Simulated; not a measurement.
# CoH3, mode at Γ of 352.3i cm⁻¹, pattern of space group no. 38: energy from the parent against largest atomic shift, fitted and tested on a withheld row

System: CoH3, mode at Γ of 352.3i cm⁻¹, pattern of space group no. 38, 1 Co and 3 H in the cell. Cell as run: a = 2.612, b = 2.612, c = 2.612 Å, angles 90.0, 90.0, 90.0°, 4 atoms. From the study “CoH3 (Pm-3m): a soft mode frozen in”.

Method: DFT PBE, scalar-relativistic, plane waves, norm-conserving pseudopotentials. Settings shared by all rows: cutoff 1306.15 eV, 16×16×16 k-mesh, Methfessel-Paxton occupations, smearing width 0.2 eV. Of the 3 patterns followed to their end from this parent, this one reaches the lowest energy. Another end point lies within 1 meV/atom; how such a difference moves with mesh and cutoff was not tested. Each path keeps the symmetry of its pattern, so a lower phase may lie along a pattern not tried. The phonon runs are without spin polarisation, although Co often carries a moment.

Results; the value marked ? is withheld:

```csv
largest atomic shift (Å),energy from the parent (meV/atom)
0,0.00
0.04,-0.21
0.08,-0.77
0.14,-1.74
0.22,?
0.32,11.02
```

**Question.** Choose a law, fit it, and give the withheld energy from the parent (largest atomic shift = 0.22 Å).

**Law.** Measured from the parent, where it is zero, the energy is expanded in even powers of the amplitude, as for a mode whose two signs are alike. In symbols, E = c2 u² + c4 u⁴ + c6 u⁶, with energy from the parent in meV/atom.

**Fit.** Least squares on 4 rows gives c2 = -135.556, c4 = 2389.54 and c6 = -144.484.

```csv
largest atomic shift (Å),computed,fit,computed − fit
0.04,-0.21,-0.211,0.001
0.08,-0.77,-0.770,0.000
0.14,-1.74,-1.740,0.000
0.32,11.02,11.020,0.000
```

The quadratic term is negative, so the parent is unstable along this mode; the fit's minimum lies at u = 0.169 Å, 1.93 meV/atom down.

**Prediction.** At largest atomic shift = 0.22 Å the law predicts -0.980 meV/atom. The computed value is -0.98 meV/atom, within one unit of its last digit of the prediction. The row lies between fitted rows, so this is an interpolation.

Measured cost of this study's runs, whether or not they are used above (PBE, CoH3, 4 atoms, cutoff 1306.1 eV), all on 4 threads of Arm Neoverse V1, shared host:

| run | k-mesh | runs | wall time |
| --- | --- | --- | --- |
| SCF | 8×8×8 | 1 | 0.61 s |
| cell relaxation | 16×16×16 | 5 | 7.9 s to 2.3 min each |
| DFPT phonons | 16×16×16 | 2 | 59 s to 2.2 min each |
| SCF | 16×16×16 | 19 | 2.4 to 18 s each |
| cell relaxation | 15×15×15 | 1 | 42 s |
| DFPT phonons | 15×15×15 | 1 | 2.1 min |

[Logs are printed without paths, hosts, clocks, repeated set-up lines and the standing remarks that a program may print on its own settings, such as how far it seeks lower states.]

[Hosts, paths, dates, database ids (printed as entryN), source tags and the programs' standing remarks are cut or masked in the printed files.]
